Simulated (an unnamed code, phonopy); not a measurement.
# MoSe2: gap against volume, fitted and tested on a withheld row

The database entry behind the starting cell has ideal inner coordinates that were not refined, so it need not match the best structure at ambient conditions.

System: MoSe2, 2 Mo and 4 Se in the cell, space group P6_3/mmc. From the study “Grüneisen parameters and expansion of MoSe2 (P6_3/mmc)”.

Method: DFT LDA, scalar-relativistic, plane waves, PAW; PAW set soft_1 (unnamed code). Settings shared by all rows: cutoff 420 eV.

The table, with one value held back:

```tsv
volume (Å³/atom)	gap (eV)
18.822	0.734
19.113	0.787
19.404	?
19.695	0.898
19.986	0.955
20.375	1.033
```

**Question.** What gap should the row at volume = 19.404 Å³/atom hold? Fit a suitable law to the other rows.

**Law.** While the same band edges bound the gap, it moves smoothly with the deformation; a parabola in u = ln(V/19.695) holds the slope and its change. In symbols, E_g = c0 + c1 u + c2 u², with gap in eV.

**Fit.** Least squares on 5 rows gives c0 = 0.89786, c1 = 3.82615 and c2 = 4.60976.

```tsv
volume (Å³/atom)	u	computed	fit	computed − fit
18.822	-0.045338	0.734	0.7339	0.0001
19.113	-0.029996	0.787	0.7872	-0.0002
19.695	0	0.898	0.8979	0.0001
19.986	0.014667	0.955	0.9550	0.0000
20.375	0.033944	1.033	1.0330	0.0000
```

The slope at u = 0 is 3.83 eV per unit of ln V, the volume deformation potential of the gap.

**Prediction.** At volume = 19.404 Å³/atom, u = -0.014886, so the law predicts 0.8419 eV. The computed value is 0.842 eV, within one unit of its last digit of the prediction. The row lies between fitted rows, so this is an interpolation. The miss is of the size of the rounding of the printed values.

Measured cost of this study's runs, whether or not they are used above (unnamed code, LDA, MoSe2, 6 atoms, cutoff 420 eV), all on 1 × NVIDIA GB200 with 18 threads of Arm Neoverse V2, shared host:

| run | k-mesh | q-mesh | runs | wall time |
| --- | --- | --- | --- | --- |
| SCF | 6×6×2 | – | 1 | 2.2 s |
| cell relaxation | 9×9×2 | – | 7 | 3.2 to 5.3 s each |
| DFPT phonons | 9×9×2 | 3×3×1 | 6 | 12 to 16 s each |

[Logs are printed without paths, hosts, clocks, repeated set-up lines and the standing remarks that a program may print on its own settings, such as how far it seeks lower states.]

[Hosts, paths, dates, database ids (printed as entryN), source tags and the programs' standing remarks are cut or masked in the printed files.]

[A step with changed settings may run another functional than the one named; its input shows which.]
